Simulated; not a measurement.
# One crystal, many levels of theory: ZrO2 (P4_2/nmc), part 2 of 2

What gap does each level of theory give for ZrO2 (P4_2/nmc), and in what time?

Density functionals, hybrids and G0W0, plane waves, PAW. Known limits of the many-body steps: finite bands, screening cutoff and k mesh; no spin-orbit coupling in G0W0.

So far. Step 5 (HSE06+SOC on the 4×4×4 mesh): Over mesh and listed points the gap is 5.680 eV, from k = (0.200, 0.200, 0.000) to k = Γ. The least direct gap found is 5.767 eV, at k = Γ. On the 4×4×4 mesh alone the same run gives 5.682 eV, so that mesh misses an edge of HSE06+SOC: 5.682 − 5.680 = +0.002 eV. HSE06+SOC against HSE06: 5.680 − 5.681 = −0.001 eV. Mesh, set of files and cutoff are the same, but the valence top lies at another k point, so this need not be the shift of one pair of states.

In doubt: masses and optical values from hybrid runs of this build are listed as unsure (steps 7, 8), which bears on the screening that GW takes from such a start.

## 7. G0W0@HSE06, 6×6×4 mesh, 398 empty bands, screening to 190 eV, hard PAW files

This step: G0W0 on HSE06, plane waves, PAW.

input.yaml reads:

```yaml
crystal:
  lattice:
    - [3.5961, 0.0, 0.0]
    - [0.0, 3.5961, 0.0]
    - [0.0, 0.0, 5.177]
  atoms:
    - { symbol: Zr, position: [0.0, 0.0, 0.0] }
    - { symbol: Zr, position: [0.5, 0.5, 0.5] }
    - { symbol: O, position: [0.0, 0.5, 0.203] }
    - { symbol: O, position: [0.0, 0.5, 0.703] }
    - { symbol: O, position: [0.5, 0.0, 0.297] }
    - { symbol: O, position: [0.5, 0.0, 0.797] }
kpoints:
  mp_grid: { grid: [6, 6, 4] }
hamiltonian:
  xc: hse06
  pseudopotentials: { kind: paw, source: dft }
scf:
  occupations: { method: fixed }
gw:
  n_empty_bands: 398
  ecut_chi: 190.0
  qp_bands: [v2, c2]
  qp_kpoints: band_edges
  screening: { model: contour_deformation }
```

Run with:

```console
$ dft run input.yaml --threads 4 --pin off --max-ram 138240MiB --backend cuda --events-out ev --progress --plain --runs-dir out --devices 1 --max-vram 26GiB
```

Numbers of over 12 decimals in the logs are rounded to 6 here.

The log of the run:

```text
GPUs: using 1 of 1 available (devices: 1).
[...]
GPU FFT provider: cuFFT
GPU libraries: cuBLAS 13.8.2, cuFFT 12.4.0, cuSOLVER 12.3.4
Crystal: 6 atoms, lattice volume = 66.949 Å³
Basis set: ecut = 930 eV, 4265 PW (Γ)
Bands: 30, of which v1, the nominal top of the filled ones, is band 24 counted from 1 (23 counted from 0)
Symmetry: 16 space group operations
[...]
k-points: 30 of 144
[...]
1    25     16.0167   -10.2307    -5.2546   -15.9501  0.8302    16.4830    16.4814  root
     1    26     16.5987   -10.7568    -4.9202   -16.1169  0.8241    17.0400    17.0386  root
[...]
29    23     10.1597   -26.2627     3.8387   -22.3632  0.7914    10.0989    10.0989  root
    29    24     10.1597   -26.2627     3.8387   -22.3632  0.7914    10.0989    10.0989  root
    29    25     17.1113   -10.9760    -5.5239   -16.9955  0.8160    17.6091    17.6069  root
    29    26     17.1113   -10.9760    -5.5239   -16.9955  0.8160    17.6091    17.6069  root
[key lines of the parts left out:]
Free energy (F): -10653.422299 eV
Fermi energy:    10.166975 eV
```

Wall time 3.6 min (1 × NVIDIA H100 80GB HBM3 (shared by 3 runs) with 4 threads of AMD EPYC 7R13 (Zen 3), shared host); peak memory 3.7 GiB.

Numbers from this step:

```
bands summed                                    : 422
RPA ε∞ on this mesh (eigenvalues)               : 3.961, 4.297, 4.297
plane waves in the screening matrix             : 379
G0W0 gap over the corrected points              : 6.202 eV
k of the valence top                            : -0.5, -0.5, -0.5
k of the conduction bottom                      : 0, 0, 0
starting gap on the mesh                        : 5.674 eV
Z at the valence top                            : 0.7914
Z at the conduction bottom                      : 0.8320
least direct G0W0 gap over the corrected points : 6.321 eV
```

Over 24 of 30 irreducible mesh points the G0W0 gap is 6.202 eV, from k = (-0.500, -0.500, -0.500) to k = Γ. The HSE06 gap of this run on the mesh is 5.674 eV. Other states bound it: the two that bound the G0W0 gap lie 5.681 eV apart in HSE06, so state for state the correction is 6.202 − 5.681 = +0.521 eV, while gap against gap it is 6.202 − 5.674 = +0.528 eV. G0W0@HSE06 against G0W0@PBE with 422 bands (a further run, in the table below): 6.202 − 5.592 = +0.610 eV. Mesh, set of files and cutoffs are the same, but the valence top lies at another k point, so this need not be the shift of one pair of states.

## 8. G0W0@PBE0, 6×6×4 mesh, 398 empty bands, screening to 190 eV, hard PAW files

This step: G0W0 on PBE0, plane waves, PAW.

Changes to input.yaml since step 7:

```diff
@@ -15,3 +15,3 @@
 hamiltonian:
-  xc: hse06
+  xc: pbe0
   pseudopotentials: { kind: paw, source: dft }
```

The log of the run:

```text
GPUs: using 1 of 1 available (devices: 1).
[...]
GPU FFT provider: cuFFT
GPU libraries: cuBLAS 13.8.2, cuFFT 12.4.0, cuSOLVER 12.3.4
Crystal: 6 atoms, lattice volume = 66.949 Å³
Basis set: ecut = 930 eV, 4265 PW (Γ)
Bands: 30, of which v1, the nominal top of the filled ones, is band 24 counted from 1 (23 counted from 0)
Symmetry: 16 space group operations
[...]
k-points: 30 of 144
[...]
1    25     16.3934   -10.2148    -5.1301   -15.5458  0.8390    16.5947    16.5944  root
     1    26     16.9812   -10.7391    -4.7952   -15.7031  0.8334    17.1502    17.1500  root
[...]
29    23      9.7812   -26.2746     3.7190   -22.7596  0.8012     9.9850     9.9853  root
    29    24      9.7812   -26.2746     3.7190   -22.7596  0.8012     9.9850     9.9853  root
    29    25     17.4997   -10.9599    -5.3833   -16.5781  0.8261    17.7351    17.7347  root
    29    26     17.4997   -10.9599    -5.3833   -16.5781  0.8261    17.7351    17.7347  root
[key lines of the parts left out:]
Free energy (F): -10653.238676 eV
Fermi energy:    9.783861 eV
```

It took 3.2 min on 1 × NVIDIA H100 80GB HBM3 (shared by 3 runs) with 4 threads; peak memory 3.6 GiB; 5 min of CPU time.

This step gave:

- bands summed: 422
- RPA ε∞ on this mesh (eigenvalues): 3.762, 4.062, 4.062
- plane waves in the screening matrix: 379
- G0W0 gap over the corrected points: 6.426 eV
- k of the valence top: -0.5, -0.5, -0.5
- k of the conduction bottom: 0, 0, 0
- starting gap on the mesh: 6.431 eV
- Z at the valence top: 0.8012
- Z at the conduction bottom: 0.8406
- least direct G0W0 gap over the corrected points: 6.549 eV

Over 24 of 30 irreducible mesh points the G0W0 gap is 6.426 eV, from k = (-0.500, -0.500, -0.500) to k = Γ. The PBE0 gap of this run on the mesh is 6.431 eV. Other states bound it: the two that bound the G0W0 gap lie 6.434 eV apart in PBE0, so state for state the correction is 6.426 − 6.434 = −0.008 eV, while gap against gap it is 6.426 − 6.431 = −0.005 eV. G0W0@PBE0 against G0W0@HSE06 with 422 bands: 6.426 − 6.202 = +0.224 eV, with the same mesh, files and cutoffs, and both edges at the same k points.

## 9. Gap and time by level

Each gap is the least one over the points named; times are wall times on shared hosts, not benchmarks. A G0W0 time includes the run's own self-consistent start. Runs with listed points see these and the mesh alone, so an edge that moves elsewhere is missed. Rows marked * are further runs, not shown as steps, whose inputs differ from the G0W0 step on the same start in the columns given; solver thresholds can differ too.

```tsv
level	mesh	files, cutoff	bands summed, screening	points	gap (eV)	valence top	conduction bottom	least direct gap (eV)	time
PBE	6×6×4	soft_1 PAW, 420 eV	-	mesh and path	4.019	(0.200, 0.200, 0.000)	Γ	4.135	3.4 s
PBE+SOC	6×6×4	soft_1 PAW, 420 eV	-	mesh and listed points	4.018	(0.200, 0.200, 0.000)	Γ	4.120	11 s
HSE06	4×4×4	soft_1 PAW, 420 eV	-	mesh and listed points	5.681	(0.000, 0.000, 0.500)	Γ	5.775	11 s
HSE06+SOC	4×4×4	soft_1 PAW, 420 eV	-	mesh and listed points	5.680	(0.200, 0.200, 0.000)	Γ	5.767	38 s
G0W0@PBE*	6×6×4	hard PAW, 930 eV	199, 110 eV	25 of 30 irreducible mesh points	5.457	(-0.500, -0.500, -0.500)	Γ	5.570	40 s
G0W0@PBE*	6×6×4	hard PAW, 930 eV	422, 190 eV	25 of 30 irreducible mesh points	5.592	(0.167, 0.167, 0.000)	Γ	5.702	85 s
G0W0@PBE*	6×6×4	hard PAW, 930 eV	698, 270 eV	25 of 30 irreducible mesh points	5.683	(0.167, 0.167, 0.000)	Γ	5.791	2.5 min
G0W0@PBE	6×6×4	hard PAW, 930 eV	1150, 380 eV	25 of 30 irreducible mesh points	5.752	(0.167, 0.167, 0.000)	Γ	5.853	6.4 min
G0W0@PBE*	8×8×6	hard PAW, 930 eV	199, 110 eV	49 of 60 irreducible mesh points	5.448	(0.125, 0.250, 0.000)	Γ	5.569	3.2 min
G0W0@HSE06	6×6×4	hard PAW, 930 eV	422, 190 eV	24 of 30 irreducible mesh points	6.202	(-0.500, -0.500, -0.500)	Γ	6.321	3.6 min
G0W0@PBE0	6×6×4	hard PAW, 930 eV	422, 190 eV	24 of 30 irreducible mesh points	6.426	(-0.500, -0.500, -0.500)	Γ	6.549	3.2 min
```

## 10. Outcome

| Property | Result |
| --- | --- |
| PBE, over mesh and path | 4.019 eV |
| PBE+SOC, over mesh and listed points | 4.018 eV |
| HSE06, over mesh and listed points | 5.681 eV |
| HSE06+SOC, over mesh and listed points | 5.680 eV |
| G0W0@PBE (1150 bands, 6×6×4), over 25 of 30 irreducible mesh points | 5.752 eV |
| G0W0@HSE06, over 24 of 30 irreducible mesh points | 6.202 eV |
| G0W0@PBE0, over 24 of 30 irreducible mesh points | 6.426 eV |
| known limits | finite bands, screening cutoff and k mesh; no spin-orbit coupling in G0W0 |

The rows run from 4.018 eV (PBE+SOC) to 6.426 eV (G0W0@PBE0). They differ in mesh, files, plane-wave cutoff, bands and screening cutoff of G0W0 and the points over which the gap was sought as well as in level, so only pairs that share these are like for like. PBE+SOC against PBE: 4.018 − 4.019 = −0.001 eV, with the same mesh, set of files (read in its fully relativistic form for the spin-orbit run) and cutoff, and both edges at the same k points. The spin-orbit run sees mesh and listed points alone, so its gap is an upper bound: the coupling can move an edge off these points, and the change over the zone, its sign included where it is small, is not known. G0W0@PBE0 against G0W0@HSE06 with 422 bands: 6.426 − 6.202 = +0.224 eV, with the same mesh, files and cutoffs, and both edges at the same k points. G0W0@PBE (1150 bands, 6×6×4) moves the gap of its own start on the mesh by 5.752 − 4.027 = +1.725 eV, between the same two levels. Over mesh and path, PBE puts the valence top at k = (0.200, 0.200, 0.000), where no G0W0 correction was computed. The G0W0 gap over the whole zone is therefore not known from this run; at its settings it can only be equal to or under the 5.752 eV found, and no correction is carried over from another point. For the start itself the gap is 4.019 eV over mesh and path and 4.027 eV on the mesh of the G0W0 run, in runs that differ in files (soft_1 PAW and hard PAW) and plane-wave cutoff (420 eV and 930 eV). G0W0@HSE06 moves the gap of its own start on the mesh by 6.202 − 5.674 = +0.528 eV, with other states at the edges (they lie 5.681 eV apart at the start). Both edges that HSE06 shows over mesh and listed points lie at k points where levels were corrected. G0W0 has the valence top at another k point than that. Levels at other points were not corrected, so a lower G0W0 gap elsewhere in the zone is not ruled out. G0W0@PBE0 moves the gap of its own start on the mesh by 6.426 − 6.431 = −0.005 eV, with other states at the edges (they lie 6.434 eV apart at the start). No PBE0 run over points off the mesh is shown, so for G0W0@PBE0 the gap over the whole zone is not known. What spin-orbit coupling does to the G0W0 levels was not computed, so no sum with the G0W0 gap is formed. For G0W0@PBE: from 199 bands and 110 eV to 1150 bands and 380 eV the gap moves by 5.752 − 5.457 = +0.295 eV (rung by rung 5.457, 5.592, 5.683, 5.752 eV); bands and screening cutoff rise together, so their parts are not told apart. The states that bound the gap change along the series, so no limit is drawn and it is not known. The other G0W0 rows are shown at one basis each (422 bands), so their distance from the limit is not known here. With the 8×8×6 mesh in place of the 6×6×4 mesh and all else as in the G0W0@PBE row with 199 bands, the gap differs by 5.448 − 5.457 = −0.009 eV, and that of the start by 4.019 − 4.027 = −0.008 eV; an edge lies at another k point, so this need not be the shift of one pair of states. The G0W0 runs are scalar-relativistic. G0W0 is shown with one set of atomic data (hard PAW), so the error from the files is not known here.

[Paths, hosts, dates, memory and timing lines, banners, echoed tables and standing remarks are left out of the program output.]

[Logs are printed without paths, hosts, clocks, repeated set-up lines and the standing remarks that a program may print on its own settings, such as how far it seeks lower states.]

[Runs of the session that timed out or met a known fault of the program may be left out.]

[Cells called generated may have been cut or substituted from an entry of the Crystallography Open Database or the Materials Project.]

[Hosts, paths, dates, database ids (printed as entryN), source tags and the programs' standing remarks are cut or masked in the printed files.]

[Where an RPA ε∞ is given, it is that of the G0W0 mesh and is not shown converged in it. Names of k-points follow the symmetry that the program found, which can be lower than the space group named. Band edges on a path are those of the sampled points; other points can move an edge, and change direct to indirect where valleys lie close.]

[Hybrid gaps are those of their k-mesh and are not shown converged in it.]
